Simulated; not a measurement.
# Charge state +2 of B_i (void) in AlN (F-43m), part 2 of 2

Aim: the structure, spin and electronic states of B_i (void) in AlN (F-43m) with charge +2. The model is a cell of 54 host atoms with 1 B put in.

Plane-wave PAW DFT, r2SCAN; relaxation and single points of a defect supercell at fixed charge in a uniform background.

So far: The structure; Relaxing the atoms, r2SCAN.

## Step 3: Single point

Level of this step: plane-wave PAW DFT, r2SCAN; single point of a charged defect supercell on the structure relaxed with r2SCAN; PAW set soft_1.

The relaxed structure is kept and the sampling changed to a 2×2×2 shifted mesh. This run also reports how far each state near the gap is spread, and the spin density at the nuclei.

The sampling is now a 2×2×2 shifted mesh.

File qp2_M1.point/input.yaml:

```yaml
crystal:
  checkpoint: "../qp2_M1.relax.run"
  host: checkpoint
total_charge: 2
basis:
  ecutwfc: 500
  xc_grid: 2
hamiltonian:
  xc: r2scan
  pseudopotentials: { kind: paw, paw: { folder: soft_1 } }
kpoints:
  mp_grid: { grid: [2, 2, 2], shift: [0.5, 0.5, 0.5] }
magnetization:
  spin_polarized: true
  initial_magnetization: 1
  spin_locking: { lock_magnetization: hard }
scf:
  occupations: { method: fermi_dirac, width: 0.01 }
  max_iter: 60
output:
  forces: true
  eigenvalues: true
  charged_corrections:
    epsilon: 4.64
    static_epsilon: 8.51
    defect_position: [0.166667, 0.833333, 0.833333]
  eigenstates: { localisation: true }
  populations: true
  efg: {}
  band_densities: [{ bands: [v1, v1] }, { bands: [c1, c1] }]
  write_density: true
  write_potential: true
  volumetric_format: npy
checkpoint:
  read: "../qp2_M1.relax.run"
  write: "../qp2_M1.point.run"
  compress: false
  write_wavefunctions: false
  write_every: 100000
```

Launch:

```console
dft run input.yaml --threads 4 --pin off --max-ram 7536MiB --backend cpu --events-out ev --progress --plain --runs-dir out
```

Numbers of over 12 decimals in the logs are rounded to 6 here.

What it wrote:

```text
[...]
crystal.checkpoint: the structure is that of <dir>, a `relax` run, at its step 11: its result, under r2scan at a charge of 2 e; 55 atoms read, 0 with a starting moment; crystal.structure_sha256 for this input is
[...]
Crystal: 55 atoms, lattice volume = 563.102 Å³
Basis set: ecut = 500 eV, 14331 PW (Γ), exchange–correlation on 144×144×144 points (8 copies of the dense FFT grid, shifted against one another)
Bands: 164, of which v1, the nominal top of the filled ones, is band 109 counted from 1 (108 counted from 0)
Symmetry: 1 space group operations
[...]
k-points: 4 of 8 (time reversal used)
[...]
Stability of the state it starts from, as read at its close in the collinear treatment: not read, because the mixer in use, unlike msr1, does not test its closes by its own steps (another_mixer); its run was given moments
Starting moments: Σ|m| = 1 μB on 55 of 55 sites; this step starts from the density that it was given
[...]
SCF iter  10: F=-25237.778668 eV  HF=-25237.778668 eV  |F-HF|=1.95e-9  |Δ(HF+E_count)|=   5.60e-9  Δρ=8.13e-7 (↑7.90e-7 ↓8.13e-7)  dr2=8.83e-9  dr2_τ=1.17e-10  dr2_m=1.79e-10  M=1.000 μB ∫|m|=1.103 μB  ethr=1.71e-11  ⟨swp⟩=6.5  Hψ=5674  notcnv=0
SCF 1 converged in 10 iterations: F = -25237.778668 eV  dr2 = 8.83e-9
[...]
this state was not tested for a lower state beside it, because the mixer in use, unlike msr1, does not test its closes by its own steps (another_mixer; see scf.mixing.algorithm and scf.lower_state_search)
SCF converged after 10 iterations
Magnetization: 1.0000 μB (109.0000 up, 108.0000 down)
Absolute magnetization: 1.1065 μB (∫|ρ↑−ρ↓|, with the PAW one-centre terms)
[...]
Per-site moments (μB) at R_I (Å): [(0.00465418, 0.766348), (0.00312542, 0.768564), (7.447615374902285e-5, 0.776401), [... 52 left out ...]
Free energy (F): -25237.778668 eV
[...]
Internal energy: -25237.778668 eV  (E = F + TS)
E sigma→0 (E₀):  -25237.778668 eV
Fermi energy:    10.392796 (↑ 10.547724, ↓ 8.889141) eV
[...]
--- Forces (eV/Å), atoms counted from 1 ---
  atom   1  Al     0.07659184     0.04989619     0.01489886
  atom   2  N     -0.05168408    -0.03578186    -0.04039169
  [... 2 atoms left out ...]
  atom   5  Al     0.01689289     0.00774394     0.01579731
  atom   6  N     -0.05747039    -0.01211869    -0.05636203
  [... 6 atoms left out ...]
  atom  13  Al     0.06222358     0.00483570    -0.07226113
  atom  14  N      0.09038053     0.08847036     0.00745929
  [... 3 atoms left out ...]
  atom  18  N     -0.13129466    -0.13255140    -0.12711617
  [... 4 atoms left out ...]
  atom  23  Al     0.01629565     0.04969518     0.07369298
  [... 7 atoms left out ...]
  atom  31  Al     0.05273018     0.11412020     0.05165203
  [... 4 atoms left out ...]
  atom  36  N      0.00519902     0.08914974     0.09171397
  [... 18 atoms left out ...]
  atom  55  B      0.01926529    -0.14073980     0.02067580
  max |Σ_I F_I| component: 2.37e-2 eV/Å
--- PAW observables at the nuclei: V_zz in 10²¹ V/m², potentials from the cell's mean, atoms counted from 1 ---
  atom   1  Al V_zz =    +2.196933   η = 0.3285   by run symmetry: allowed
            electrostatic potential = -1231.073384 V   contact ρ = 10108.272538 e/Å³   contact ρ_s (e/Å³): all electrons +0.234031, valence +0.228724
  [... 6 lines on atoms farther from the defect left out ...]
  atom   5  Al V_zz =    +2.154265   η = 0.4118   by run symmetry: allowed
[...]
atom   6  N  V_zz =    +0.223763   η = 0.1143   by run symmetry: allowed
[...]
atom  13  Al V_zz =    +4.370558   η = 0.9748   by run symmetry: allowed
[...]
atom  14  N  V_zz =    +3.981736   η = 0.0426   by run symmetry: allowed
[...]
atom  18  N  V_zz =    +4.026855   η = 0.0185   by run symmetry: allowed
[...]
atom  23  Al V_zz =    +2.196509   η = 0.3330   by run symmetry: allowed
[...]
atom  31  Al V_zz =    +4.390622   η = 0.9769   by run symmetry: allowed
[...]
atom  36  N  V_zz =    +3.982077   η = 0.0422   by run symmetry: allowed
[...]
atom  55  B  V_zz =    -0.946196   η = 0.0049   by run symmetry: allowed
[...]
--- Charged-cell corrections in eV (Makov–Payne, q = +2.000 e, ε = 4.640 of the electrons, 8.510 with the ions) ---
[...]
E_corr1          = +2.170906  (monopole, q²α_M/2εL)
  F Makov-Payne    = n/a  (the rows are of the electrons' constant alone; dft place-levels tells what screens the charge)
[...]
--- Band table (eV; the first three rows and the last of 8) ---
[...]
[... further k-points left out ...]
--- Löwdin populations: 55 sites ---
  site symbol       q [e]    m [muB]
     0     Al      1.8540     0.0204
     1      N      6.0360     0.0038
  [... 2 atoms left out ...]
     4     Al      1.8549     0.0211
     5      N      6.0356     0.0069
  [... 6 atoms left out ...]
    12     Al      1.7895     0.0131
    13      N      5.8101     0.0388
  [... 3 atoms left out ...]
    17      N      5.8121     0.0374
  [... 4 atoms left out ...]
    22     Al      1.8540     0.0204
  [... 7 atoms left out ...]
    30     Al      1.7900     0.0137
  [... 4 atoms left out ...]
    35      N      5.8100     0.0388
  [... 18 atoms left out ...]
    54      B      3.0331     0.5418
  spilling = 0.007985 (of n_electrons = 217.000000)
--- Band densities, each state counted as filled ---
  window                                       electrons  max residual (eV)  cut levels
  bands: [v1, v1]                    1.000000 + 1.000000             4.2e-4           0
  bands: [c1, c1]                    1.000000 + 1.000000             4.0e-4           0
```

Run time: 2 min. Hardware: 4 threads of Arm Neoverse V1, shared host; peak memory 3 GiB.

Reading the cycles: dr2 is the Hartree energy of the density residual (eV), the measure of convergence; HF is the Harris–Foulkes estimate of the energy, which meets the free energy F at convergence.

Under r2SCAN at a 2×2×2 shifted mesh the largest force component on this structure is 0.14 eV/Å, so it isn't at rest in these settings.

States next to the filling edge at the first k-point, on the run's own zero (eigenstates.tsv). The participation number counts the atoms that a state is spread over, of 55; bands count from 0.

```csv
spin,band,energy (eV),occupation,participation,largest share on,share
down,102,6.473,1.00,28.6,N12,0.06
down,103,6.515,1.00,25.6,N46,0.07
down,104,6.544,1.00,27.0,N46,0.08
down,105,6.582,1.00,28.5,N46,0.06
down,106,6.796,1.00,21.7,N40,0.11
down,107,6.838,1.00,23.3,N40,0.08
down,108,11.261,0.00,11.6,B55,0.26
down,109,11.784,0.00,46.7,Al31,0.04
down,110,11.800,0.00,33.6,Al15,0.07
down,111,11.884,0.00,44.5,Al17,0.05
down,112,12.253,0.00,46.7,B55,0.06
up,103,6.509,1.00,25.5,N46,0.07
up,104,6.534,1.00,25.6,N46,0.09
up,105,6.576,1.00,28.2,N46,0.06
up,106,6.788,1.00,20.7,N40,0.12
up,107,6.833,1.00,23.0,N40,0.08
up,108,9.691,1.00,6.3,B55,0.36
up,109,11.665,0.00,30.0,Al53,0.08
up,110,11.744,0.00,46.4,Al31,0.04
up,111,11.826,0.00,44.3,Al17,0.05
up,112,12.118,0.00,48.4,Al11,0.04
up,113,12.544,0.00,41.2,Al31,0.07
```

Under r2SCAN at the first k-point of a 2×2×2 shifted mesh, the highest filled state is spin up, spread over 6 of 55 atoms, and the lowest empty one, 1.57 eV above it, is spin down, spread over 12 of 55 atoms.

Löwdin populations of the atoms near the centre, and their excess over far atoms of the same element, which can also hold differences between inequivalent host sites (the log counts sites from 0):

```csv
atom,distance from the centre (Å),electrons,excess
B55,0.66,3.033,-
N18,1.66,5.812,-0.214
N14,1.67,5.810,-0.216
N36,1.68,5.810,-0.216
N6,1.98,6.036,0.009
Al1,2.23,1.854,-0.010
Al23,2.24,1.854,-0.010
Al5,2.24,1.855,-0.010
```

The largest moments in the atoms' spheres: B55 0.17, N36 0.03, N14 0.03, N18 0.03, N30 0.01, N8 0.01 μB.

Isotropic hyperfine couplings from the contact spin densities (Fermi contact term with core polarisation, no dipolar part), the largest:

```csv
atom,isotope,distance from the centre (Å),contact spin density (e/Å³),A (MHz)
B55,11B,0.66,0.458,97.4
Al5,27Al,2.24,0.253,43.7
Al23,27Al,2.24,0.234,40.5
Al1,27Al,2.23,0.234,40.4
Al11,27Al,3.86,0.0610,10.5
N36,14N,1.68,0.205,9.8
N14,14N,1.67,0.204,9.8
N18,14N,1.66,0.194,9.3
Al31,27Al,2.40,-0.0332,-5.7
Al13,27Al,2.40,-0.0291,-5.0
```

Spin density in the bc plane at fractional x = 0.167, through the centre, with atoms of B within 0.45 Å of it.

Ten even steps from '0' (0.00 e/Å³) to '9' (0.20 e/Å³), each cell a mean:
```
00000000000000135410000000
00000000000000136971110000
00000000000000013793552000
00000000000000000131694100
00000000000000000000254200
00000000000000000000012100
00000000000000000010000000
00000000000000000000000000
00000000000000000000000000
00000000000000000000000000
00000000000000000000000000
00000000000000000000000000
00000000000000000000000000
00000000000000000000000000
00000000000000000000000000
00000000000000000000000000
00000000000000000000000000
00000000000000000000000000
00000000000000000000000000
00000000000000000000000000
00000000000000000000000000
00000000000000000000000000
00000000000000000010000000
00000000000000111000000000
```
Columns run along b (9.3 Å), rows up along c (9.3 Å). Atoms in or near the plane, at fractional coordinates: B at (0.75, 0.86).

Electrostatic potential energy in the bc plane at fractional x = 0.167, through the centre, with atoms of B within 0.45 Å of it. With pseudopotentials it is smooth inside the atoms' cores, unlike the true potential.

Values in eV, 13 rows by 16 columns, each cell a mean:
```
  9  10  10   9   8   9  10  10  10   9   5  -5  -4   7   8   8
  9  11  12  11   9   9  11  12  12  10   6  -8 -10  -2   9   9
  7   9  12  12  11   8   8  11  12  11   7  -5  -7  -2   8  10
  3  -2   9  11  10   6  -5   6  10  10   8  -4  -6   7   9  10
  9   7   9   9   8   9   8   9  10   8   8   8   7   9   9   8
  9  11  12  11   9   9  11  12  11   9   8   9  11  11  10   8
  9  11  12  12  11   9  10  12  12  11   9   9  11  12  12  10
 -1   1  11  11  11   5  -2   9  11  11   8  -3   5  11  11  10
  7   3   9   9   9   9   3   6  10   9   9   5   4  10   9   9
  9  11  11  10   8   9  11  11  10   8   7   9  11  11   9   8
 10  11  12  12  11  10  11  12  12  10   9   9  11  12  11  10
  2   6  11  12  11   4   4  11  12  11   8   3   9  11  12  10
  3  -2   9  10  10   7  -1   7  10  10   7  -7  -4   9  10  10
```
Columns run along b (9.3 Å; values clipped at the 3rd and 97th percentile), rows up along c (9.3 Å). Atoms in or near the plane, at fractional coordinates: B at (0.75, 0.86).

Valence density in the bc plane at fractional x = 0.167, through the centre, with atoms of B within 0.45 Å of it. It is the smooth field of the valence electrons, not physical close to the nuclei.

Ten even steps from '_' (0.0 e/Å³) to '@' (1.8 e/Å³), each cell a mean:
```
__..::::..________....::..______..::==****--..______
________________________________..::--====::..______
________________________________..::------::..______
..______________....____________..::====--::..______
::::..________..::--::..________..--****==::..____..
==++==..______..--++**--..______..==%%@@**::..____..
==####--..______::++%%**::________::**@@##--..____..
::==++==::______..--++++--..______..::++++--..______
__..::::..________..::::::..__________..::..________
____________________________________________________
____________________________________________________
..______________....______________....____________..
--::..________..::::::__________..::--..__________::
++**==..______..--++++--..______..==**++::________::
++%%##--..______::++%%++::______..--##%%==..______..
::++++--..______..--++++--..______..==++==::________
__..::::..________..::::::..________..::::..________
____________________________________________________
____________________________________________________
..______________....______________________________..
--::..________..::--::__________....::..__________::
++**==..______..--**++::________..--++==..________::
++%%##--..____..--**%%++::______..==%%@@==..______..
::++++==..______..--++==::..____..--**@@##--________
```
Columns run along b (9.3 Å), rows up along c (9.3 Å). Atoms in or near the plane, at fractional coordinates: B at (0.75, 0.86).

From the caveats of place-levels on the r2SCAN run of this state at a 2×2×2 shifted mesh, each cut to its opening words:

- charge +2 (1 μB): it parts from the run at its places by a charge that spreads by about 2.2 Å along one vector (1.3 Å or more is wide), by its potential at epsilon 4.64, taken [...]
- charge +2 (1 μB): its alignment with the host at atomic sites is doubtful: the mean over the far sites moves by -0.2716 eV from their farther parts to their nearer, more than [...]
- charge +2 (1 μB): flagged: stability check not made

## Step 4: Outcome

| Quantity | Value |
| --- | --- |
| charge | +2 |
| total moment | 1.00 μB, locked in the input |
| energy gained in the first finished relaxation of this state as set up | 5.32 eV, from the start as set up |
| largest displacement from the places given at the start | 0.65 Å |
| neighbours of B55 | N 1.57, N 1.57, N 1.57, Al 2.08, Al 2.09, Al 2.09 Å |
| correction by place-levels, image charge and alignment (r2SCAN) | 1.44 eV |
| highest filled state at the first k-point | spin up, spread over 6 of 55 atoms |
| lowest empty state at the first k-point | 1.57 eV above it, spin down, spread over 12 of 55 atoms |
| largest contact hyperfine coupling | 97 MHz (11B, B55) |

In words: At charge +2 the cell relaxes by 5.32 eV from its start (a figure that depends in part on that start) in its first finished relaxation; after the last one (r2SCAN) atoms stand up to 0.65 Å from the places given at the start; at the first k-point the highest filled state is spread over 6 of 55 atoms and the lowest empty one lies 1.57 eV above it. place-levels (r2SCAN) holds charge +2 at 1 μB, and puts (+2/+1) at 2.78 eV above the valence top, with a gap of 3.92 eV. The energy fell by 5.319 eV from the randomly displaced start; against the sites as typed, B55 ends farthest off, by 0.65 Å, once the mean shift is taken out. B55 ends 0.66 Å from where it was put, so the defect's name tells the start alone. Against a neutral run at the same places, place-levels reads the difference in charge as wide (2.24 Å where it is widest against the cell, wide from 1.31 Å); the carrier so read can be that of either run. Limits: r2SCAN makes the gap too small and tends to spread out bound carriers; force components of up to 0.14 eV/Å remain in a run at the final settings.

[Logs are printed without paths, hosts, clocks, repeated set-up lines and the standing remarks that a program may print on its own settings, such as how far it seeks lower states.]

[Hosts, paths, dates, database ids (printed as entryN), source tags and the programs' standing remarks are cut or masked in the printed files.]

[A defect's name tells the site on which it was built; relaxed atoms can leave that site.]

[For some hosts the program warned that the k-mesh of the response run may be too coarse for force constants and the static dielectric constant; such warnings are not shown here.]
